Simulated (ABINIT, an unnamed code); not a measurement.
Planning a run of ABINIT 10.8.3.22 (patched build) on Ca2Ge (Fm-3m). The input:

```
acell 3*1.0 Angstrom
rprim 
  -0.000000000000 3.593705330000 3.593705330000
  3.593705330000 -0.000000000000 3.593705330000
  3.593705330000 3.593705330000 -0.000000000000
ntypat 2
znucl 20 32
natom 3
typat 1 1 2
xred 
  0.750000000000 0.750000000000 0.750000000000
  0.250000000000 0.250000000000 0.250000000000
  0.000000000000 0.000000000000 0.000000000000
pp_dirpath "pseudos"
pseudos "Ca.upf, Ge.upf"
ecut 35
ngkpt 2 2 2
nshiftk 1
shiftk 0 0 0
kptopt 1
chksymbreak 0
istwfk *1
occopt 1
irdwfk 1
optdriver 3
nband 167
ecuteps 6.5
inclvkb 2
awtr 1
symchi 1
indata_prefix "in"
outdata_prefix "out"
tmpdata_prefix "tmp"
```

```sh
abinit run.abi > log
```

How long will it take on 1 MPI rank of Arm Neoverse V1, shared host, and how much memory?

It took 60 s; on shared hardware allow 30 s to 2 min. Peak host memory was 0.64 GiB.

[Paths, hosts, dates, memory and timing lines, banners, echoed tables and standing remarks are left out of the program output.]

[Logs are printed without paths, hosts, clocks, repeated set-up lines and the standing remarks that a program may print on its own settings, such as how far it seeks lower states.]

[Runs of the session that timed out or met a known fault of the program may be left out.]

[Hosts, paths, dates, database ids (printed as entryN), source tags and the programs' standing remarks are cut or masked in the printed files.]

[G0W0 gaps are taken among the corrected bands and points alone; a level outside them can change the order at an edge.]

[Where the unnamed code stands beside ABINIT at settings called matched, ABINIT's density can come from a denser mesh and the files from another edition; pairs whose starting gaps differed by over 0.03 eV were left out, so agreement reads better than it is.]
